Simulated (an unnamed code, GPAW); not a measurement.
# Second-order optical response of AsN (model structure)

Aim: the second-order susceptibility of AsN (model structure), which has no centre of inversion. The structure is a model built here, which may or may not match a known phase. The cell is first relaxed with the unnamed code.

Calculated with GPAW 26.7.0; DFT, RPBE, plane-wave PAW (GPAW data sets), scalar-relativistic, independent-particle second-harmonic generation.

## 1. Set-up

The cell holds 2 atoms: 1 As and 1 N. Cell: a = 3.157 Å, b = 3.157 Å, c = 25.879 Å, α = 90.0°, β = 90.0°, γ = 60.0°. All P replaced by N in a single layer of AsP. Vacuum lies along c. The height across the vacuum is the one that the program set for its solve, not the one typed.

Structure file:

```
As N
1.0
     3.15693    0.00000    0.00000
     1.57847    2.73399    0.00000
     0.00000    0.00000   25.87928
As N
1 1
Direct
  0.66667 0.66667 0.35266
  0.00000 0.00000 0.31249
```

## 2. Relaxation

The structure was built or cut out here, so it is relaxed before any spectrum is computed.

This step: DFT, RPBE, plane-wave PAW, default files, scalar-relativistic, relaxation (unnamed code).

File input.yaml:

```yaml
crystal:
  lattice:
    - [3.1569344921, -2.9e-09, 0.0]
    - [1.5784672485, 2.7339854668, 0.0]
    - [0.0, 0.0, 17.21363121]
  atoms:
    - { symbol: As, position: [0.6666666667, 0.6666666667, 0.53019821] }
    - { symbol: "N", position: [0.0, 0.0, 0.46980179] }
  periodic: [true, true, false]
kpoints:
  mp_grid: { grid: [8, 8, 1] }
scf:
  occupations: { method: fermi_dirac, width: 0.05 }
hamiltonian:
  xc: rpbe
output:
  forces: true
  stress: true
  write_density: true
  write_potential: true
  elf: true
  volumetric_format: npy
relax:
  f_tol: 0.02
  max_steps: 50
  cell: {}
```

Command:

```sh
dft run input.yaml --threads 1 --pin off --max-ram 4096MiB --backend cpu --events-out ev --progress --plain --runs-dir out
```

Numbers of over 12 decimals in the logs are rounded to 6 here.

What it wrote:

```text
[...]
F+E_penalty+E_count = -5246.32949786 eV   max|allowed force component| = 1.448e-3 eV/Å   (the final SCF, on the basis selected at the relaxed cell)
  cell:  # Å, volume = 200.2070 Å³
    - [2.988809, -2.711956031683429e-9, 0]
    - [1.494405, 2.588385, 0]
    - [0, 0, 25.879283]
  atoms:
    - { symbol: As, position: [0.666667, 0.666667, 0.351054] }
    - { symbol: N, position: [1.7243445236561624e-17, 2.8170458543833037e-19, 0.314097] }
[key lines of the parts left out:]
SCF converged after 6 iterations
Free energy (F): -5246.329498 eV
Fermi energy:    -5.486844 eV
P = ½ c Tr σ = -0.0055 N/m
```

Run time: 27 s. Hardware: 1 thread of Arm Neoverse V1, shared host; peak memory 0.39 GiB.

With the open boundary the program solves in a cell lengthened to 25.9 Å along the normal; volumes below are of that cell.

The steps of the relaxation:

```
step  energy less that of the first step (eV)  largest force component (eV/Å)  volume (Å³)
   1                                   0.0000                          1.5592       223.36
   2                                  -0.1979                          0.5666       212.67
   3                                  -0.2499                          0.1532       194.86
   4                                  -0.2607                          0.0104       201.32
   5                                  -0.2612                          0.0007       200.51
  6*                                  -0.2582                          0.0004       200.51
   7                                  -0.2583                          0.0014       200.21
  8*                                  -0.2583                          0.0014       200.21
```

Relaxation steps marked * repeat the geometry before them on a plane-wave basis chosen anew for their cell, so energy and pressure can jump there.

The run keeps the 6 symmetry operations that it works with, so distortions that break them were not tested.

```
cell as run  before  after  change
      a (Å)   3.157  2.989  -5.3 %
      b (Å)   3.157  2.989  -5.3 %
```

The atoms that moved most (Å, along periodic axes as changes of fractional coordinates times the final cell, across vacuum about the mean position):

```
atom     dx     dy      dz  length
 As1  0.000  0.000  -0.042   0.042
  N2  0.000  0.000   0.042   0.042
```

The relaxed structure:

```cif
data_structure
_symmetry_space_group_name_H-M 'P 1'
_symmetry_Int_Tables_number 1
_cell_length_a 2.9888
_cell_length_b 2.9888
_cell_length_c 25.8793
_cell_angle_alpha 90.000
_cell_angle_beta 90.000
_cell_angle_gamma 60.000
_cell_volume 200.21
loop_
_atom_site_label
_atom_site_type_symbol
_atom_site_fract_x
_atom_site_fract_y
_atom_site_fract_z
_atom_site_occupancy
As1 As 0.66667 0.66667 0.35105 1
N2 N 0.00000 0.00000 0.31410 1
```

The relaxation ends with a largest force component of 0.0014 eV/Å.

## 3. Ground state

The self-consistent density comes first; it also tells whether there is a gap, which decides the occupations and the need for a Drude term.

This step: DFT, RPBE, plane-wave PAW (GPAW data sets), scalar-relativistic, ground state (GPAW 26.7.0).

The cell differs from the one that the last finished run ended in (c 25.879 → 17.214 Å).

File gs.py:

```python
from ase import Atoms
from ase.dft.bandgap import bandgap
from gpaw import GPAW, PW, FermiDirac

atoms = Atoms(['As', 'N'],
              cell=[[2.988809006909, -0.000000002707, 0.000000000000],
                    [1.494404505798, 2.588384525689, 0.000000000000],
                    [0.000000000000, 0.000000000000, 17.213631210000]],
              scaled_positions=[[0.666666666667, 0.666666666667, 0.527780197000],
                                [0.000000000000, 0.000000000000, 0.472219803000]],
              pbc=[True, True, False])
atoms.calc = GPAW(mode=PW(500), xc='RPBE', kpts={'size': (9, 9, 1), 'gamma': True},
                  occupations=FermiDirac(0.05), maxiter=150, txt='gs.txt')
print('energy (eV)', atoms.get_potential_energy())
print('Fermi level (eV)', atoms.calc.get_fermi_level())
print('valence electrons', atoms.calc.get_number_of_electrons())
print('gap (eV)', bandgap(atoms.calc, output=None)[0])
print('direct gap (eV)', bandgap(atoms.calc, direct=True, output=None)[0])
atoms.calc.write('gs.gpw')
```

Command:

```sh
OMP_NUM_THREADS=1 python gs.py
```

What it wrote:

```text
__  _  _
 | _ |_)|_||  |
 |__||  | ||/\| - 26.7.0

Versions:
  Python: 3.12.14
  ASE:    3.29.0
  Numpy:  2.5.5
  Scipy:  1.18.1
  Libxc:  7.0.0

Input parameters:
  mode=PW(ecut=500.0),
  kpts=MonkhorstPack(size=(9, 9, 1), gamma=True),
  maxiter=150,
  occupations=Occupations(name='fermi-dirac', width=0.05, fixmagmom=False),
  xc=XC(name='RPBE')

Diagonalizing LCAO Hamiltonian
Converting LCAO to pw mode

[...]
|          6 |         2.493 |     0.000 |
|          7 |         2.493 |     0.000 |

Gap: 2.016 eV
Transition (v -> c):
  (s=0, k=3, n=4, [0.22, 0.22, 0.00]) -> (s=0, k=11, n=5, [0.44, 0.44, 0.00])
Direct/indirect transitions are different
Direct gap: 2.576 eV
Transition at: (s=0, k=6, n=4, [0.33, 0.33, 0.00])
vacuum-level: 2.674  # V

--- standard output ---
energy (eV) -10.580728
Fermi level (eV) -2.767325
valence electrons 10.0
gap (eV) 2.015523
direct gap (eV) 2.575674
[key lines of the parts left out:]
Converged in 10 steps
Free energy:     -10.580728
dipole moment: (-8.825219, -5.095243, 0.092552)  # |e|*Ang
```

Read-outs, printed or worked out from the files:

- energy: -10.58 eV
- Fermi energy: -2.767 eV
- gap on the k-mesh: 2.016 eV
- direct gap on the mesh: 2.576 eV
- electrons: 10

There is a gap, 2.02 eV on this mesh (points off the mesh can give less).

## 4. Momentum matrix elements

Second-order sums need momentum matrix elements between all pairs of bands on a mesh that isn't folded by the point group.

This step: DFT, RPBE, plane-wave PAW (GPAW data sets), scalar-relativistic, bands at fixed density, momentum matrix elements (GPAW 26.7.0).

File nlo.py:

```python
from ase.dft.bandgap import bandgap
from gpaw import GPAW, FermiDirac
from gpaw.nlopt.matrixel import make_nlodata

calc = GPAW('gs.gpw').fixed_density(kpts={'size': (22, 22, 1), 'gamma': True}, nbands=21, convergence={'bands': 15},
                                    occupations=FermiDirac(0.001), symmetry={'point_group': False, 'time_reversal': True}, txt='nlo.txt')
print('gap (eV)', bandgap(calc, output=None)[0])
print('direct gap (eV)', bandgap(calc, direct=True, output=None)[0])
print('top band over the Fermi level (eV)', min(calc.get_eigenvalues(kpt=k)[14] for k in range(len(calc.get_ibz_k_points()))) - calc.get_fermi_level())
calc.write('nlo.gpw', mode='all')
make_nlodata('nlo.gpw', ni=0, nf=15).write('mml.npz')
```

Command:

```sh
OMP_NUM_THREADS=1 python nlo.py
```

What it wrote:

```text
Diagonalizing LCAO Hamiltonian
Converting LCAO to pw mode
convergence criteria:
- Maximum integral of absolute [eigenst]ate change: 4e-08 eV^2 / valence electron
maximum number of iterations: 150

SCF iterations
|iter     |      energy | eigst |  dens |
|iter:   1||             | +2.69 |       |
|iter:   2||             | +1.41 |       |
|iter:   3||             | -0.12 |       |
[...]
|iter:   7||             | -6.24 |       |
|iter:   8||             | -7.36 |       |
|iter:   9||             | -7.99c|       |
SCF steps: 9
  __  _  _
 | _ |_)|_||  |
[...]
Versions:
  Python: 3.12.14
  ASE:    3.29.0
  Numpy:  2.5.5
  Scipy:  1.18.1
  Libxc:  7.0.0

Input parameters:
  mode=PW(ecut=500.0),
  convergence={'bands': 15},
  gpts=array([16, 16, 90]),
  kpts=MonkhorstPack(size=(22, 22, 1), gamma=True),
  maxiter=150,
  nbands=21,
  occupations=Occupations(name='fermi-dirac', width=0.001, fixmagmom=False),
  parallel={},
  symmetry=Symmetry(point_group=False),
  xc=XC(name='RPBE')

--- standard output ---
gap (eV) 1.971114
direct gap (eV) 2.595538
top band over the Fermi level (eV) 11.253490
Calculating momentum matrix elements for spin channel 0.
```

Numbers from this step:

| Item | Value |
| --- | --- |
| direct gap on the mesh | 2.596 eV |

## 5. Second-harmonic generation

χ(2) couples two photons to one and vanishes in a crystal with a centre of inversion.

This step: DFT, RPBE, plane-wave PAW (GPAW data sets), scalar-relativistic, independent-particle second-harmonic generation (GPAW 26.7.0).

File shg.py:

```python
import numpy as np
from gpaw.mpi import world
from gpaw.nlopt.basic import NLOData
from gpaw.nlopt.shg import get_shg

nlodata = NLOData.load('mml.npz', comm=world)
w = np.linspace(0.05, 6, 121)
for pol in ['xxy', 'xxz', 'zxx', 'zzz']:
    x = get_shg(nlodata, freqs=w, eta=0.05, pol=pol, eshift=1.0, gauge='lg', out_name=f'shg_{pol}.npy')
    np.savetxt(f'shg_{pol}.txt', np.c_[w, x[1].real * 1e12, x[1].imag * 1e12], fmt='%.5g', header='eV, Re and Im chi(2) in pm/V')
```

Command:

```sh
OMP_NUM_THREADS=1 python shg.py
```

What it wrote:

```text

--- standard output ---
Calculating SHG spectrum (in 1 cores).
Calculation in the lg gauge for element xxy.

Calculating SHG spectrum (in 1 cores).
Calculation in the lg gauge for element xxz.

Calculating SHG spectrum (in 1 cores).
Calculation in the lg gauge for element zxx.

Calculating SHG spectrum (in 1 cores).
Calculation in the lg gauge for element zzz.
```

Read-outs, printed or worked out from the files:

```
largest chi(2) component at low energy : 23.67 nm pm/V
largest chi(2) at a resonance          : 470.2 nm pm/V
```

The |χ(2)(−2ω;ω,ω)| by pump photon energy; values in nm pm/V:

```
pump photon energy (eV)   xxy   xxz   zxx   zzz
                   0.25  24.0  16.8  5.10  1.42
                   0.50  25.2  17.4  5.46  1.62
                   0.75  27.4  18.4  6.15  2.00
                   1.00  31.0  20.1  7.33  2.70
                   1.25  37.3  22.9  9.42  4.08
                   1.50  49.3  28.0  13.8  7.29
                   1.75  83.1  41.1  29.6  20.7
                   2.00   116  44.5  39.3  27.2
                   2.25   139  59.4  35.5  28.2
                   2.50   115  63.4  54.8  30.5
                   2.75  31.8  28.0  35.9  26.6
                   3.00  82.7  33.3  34.8  32.6
                   3.25   362  98.4  38.5  32.7
                   3.50   397   133  94.9  80.6
                   3.75   343  92.0   124   101
                   4.00   333  29.3   123  64.2
                   4.25  66.5  54.9   192  19.8
                   4.50  26.5  33.1  46.4  30.7
                   4.75  36.8  52.8  80.8  13.4
                   5.00  56.1  29.2   235  16.2
                   5.25  23.8  9.73   179  4.22
                   5.50  45.9  16.6   189  20.2
                   5.75  9.64  17.3   123  14.3
                   6.00  54.6  22.5   180  11.3
```

## 6. Shift current

The shift current is the intrinsic part of the bulk photovoltaic effect.

This step: DFT, RPBE, plane-wave PAW (GPAW data sets), scalar-relativistic, independent-particle shift current (GPAW 26.7.0).

File shift.py:

```python
import numpy as np
from ase.units import Ha
from gpaw.mpi import world
from gpaw.nlopt.basic import NLOData
from gpaw.nlopt.shift import get_shift

nlodata = NLOData.load('mml.npz', comm=world)
w = np.linspace(0.0, 8, 121)
for pol in ['xxy', 'xxz', 'zxx', 'zzz']:
    x = get_shift(nlodata, freqs=w, eta=0.05, pol=pol, eshift=1.0 / Ha, Etol=0.01, out_name=f'shift_{pol}.npy')
    np.savetxt(f'shift_{pol}.txt', np.c_[w, x[1].real * 1e6], fmt='%.5g', header='eV, sigma in uA/V^2')
```

Command:

```sh
OMP_NUM_THREADS=1 python shift.py
```

What it wrote:

```text

--- standard output ---
Calculating shift current (in 1 cores).
Calculation for element xxy.

Calculating shift current (in 1 cores).
Calculation for element xxz.

Calculating shift current (in 1 cores).
Calculation for element zxx.

Calculating shift current (in 1 cores).
Calculation for element zzz.
```

Numbers from this step:

```
largest shift conductivity in size : 27.61 nm uA/V²
```

The shift-current conductivity by photon energy; values in nm uA/V²:

```
photon energy (eV)       xxy      xxz      zxx       zzz
               0.0         0        0        0         0
               0.5  -0.00821  0.00298  0.00289   -7.2e-4
               1.0   -0.0174  0.00630  0.00603  -0.00166
               1.5   -0.0290   0.0105  0.00978  -0.00317
               2.0   -0.0457   0.0165   0.0147  -0.00600
               2.5   -0.0738   0.0269   0.0221   -0.0125
               3.0    -0.136   0.0517   0.0369   -0.0329
               3.5    -0.550    0.362    0.177    -0.342
               4.0     -5.91     1.44    0.800     -1.75
               4.5     -9.09     3.27    0.982     -1.87
               5.0      1.10     7.78     3.32     -1.41
               5.5     -2.61    0.243     1.55   -0.0427
               6.0     -3.77    0.295     1.05     0.327
               6.5     -25.6    -1.55     9.86   -0.0414
               7.0     -22.8    0.938     8.23      1.20
               7.5     -19.1     5.03     6.26    -0.125
               8.0     -6.73     3.95     2.91      1.00
```

## 7. Broadening in the shift current, 0.2 eV

The broadening is typed; it stands in for lifetimes and for the finite mesh, and it sets peak heights.

File shift.py:

```python
import numpy as np
from ase.units import Ha
from gpaw.mpi import world
from gpaw.nlopt.basic import NLOData
from gpaw.nlopt.shift import get_shift

nlodata = NLOData.load('mml.npz', comm=world)
w = np.linspace(0.0, 8, 121)
for pol in ['xxy', 'xxz']:
    x = get_shift(nlodata, freqs=w, eta=0.2, pol=pol, eshift=1.0 / Ha, Etol=0.01, out_name=f'shift_{pol}.npy')
    np.savetxt(f'shift_{pol}.txt', np.c_[w, x[1].real * 1e6], fmt='%.5g', header='eV, sigma in uA/V^2')
```

Command:

```sh
OMP_NUM_THREADS=1 python shift.py
```

What it wrote:

```text

--- standard output ---
Calculating shift current (in 1 cores).
Calculation for element xxy.

Calculating shift current (in 1 cores).
Calculation for element xxz.
```

This step gave:

- largest shift conductivity in size: 19.96 nm uA/V²

Table of shift-current conductivity by photon energy; values in nm uA/V²:

```
photon energy (eV)      xxy      xxz
               0.0        0        0
               0.2  -0.0129  0.00467
               0.4  -0.0260  0.00943
               0.6  -0.0396   0.0144
               0.8  -0.0540   0.0195
               1.0  -0.0694   0.0251
               1.2  -0.0864   0.0312
               1.4   -0.105   0.0380
               1.6   -0.127   0.0458
               1.8   -0.152   0.0548
               2.0   -0.182   0.0656
               2.2   -0.218   0.0789
               2.4   -0.264   0.0958
               2.6   -0.324    0.118
               2.8   -0.408    0.151
               3.0   -0.531    0.200
               3.2   -0.735    0.289
               3.4    -1.14    0.485
               3.6    -2.04    0.904
               3.8    -3.33     1.12
               4.0    -4.76     1.50
               4.2    -5.98     2.03
               4.4    -8.17     2.78
               4.6    -10.8     3.82
               4.8    -10.5     4.87
               5.0    -3.90     4.48
               5.2    -2.70     2.32
               5.4    -3.76     1.06
               5.6    -4.58    0.540
               5.8    -5.63    0.332
               6.0    -7.82    0.120
               6.2    -14.0   -0.690
               6.4    -19.5    -1.31
               6.6    -19.7  -0.0560
               6.8    -20.0    0.314
               7.0    -17.3    0.689
               7.2    -12.6     1.77
               7.4    -11.3     3.40
               7.6    -8.10     3.90
               7.8    -4.25     3.89
               8.0    -4.32     4.52
```

## 8. Summary of results

```json
{
  "largest chi(2) component at low energy (second-harmonic generation, xxy, scissors 1 eV)": "23.7 nm pm/V",
  "largest shift conductivity in size (shift current, scissors 1 eV)": "27.6 nm uA/V²",
  "largest shift conductivity in size (broadening in the shift current, 0.2 eV, scissors 1 eV)": "20.0 nm uA/V²"
}
```

The largest component at low energy is 23.7 nm pm/V with a scissors shift of 1 eV; the highest resonance of the components run reaches 470 nm pm/V on the program's fine grid, a height that hangs on mesh and broadening. Heights and fine structure depend on the k-mesh and the broadening typed. These are independent-particle sums without local fields or excitons; the scissors shift is typed, and χ(2) falls as the gap grows. The scripts print values over the cell's volume; the tables give them times the cell height, 1.72 nm. Far below the gap xxz and zxx should agree (Kleinman symmetry); they don't here, so these values are doubtful.

[Machine, clock and banner lines and Python warnings are left out of the logs.]

[Logs are printed without paths, hosts, clocks, repeated set-up lines and the standing remarks that a program may print on its own settings, such as how far it seeks lower states.]

[Hosts, paths, dates, database ids (printed as entryN), source tags and the programs' standing remarks are cut or masked in the printed files.]
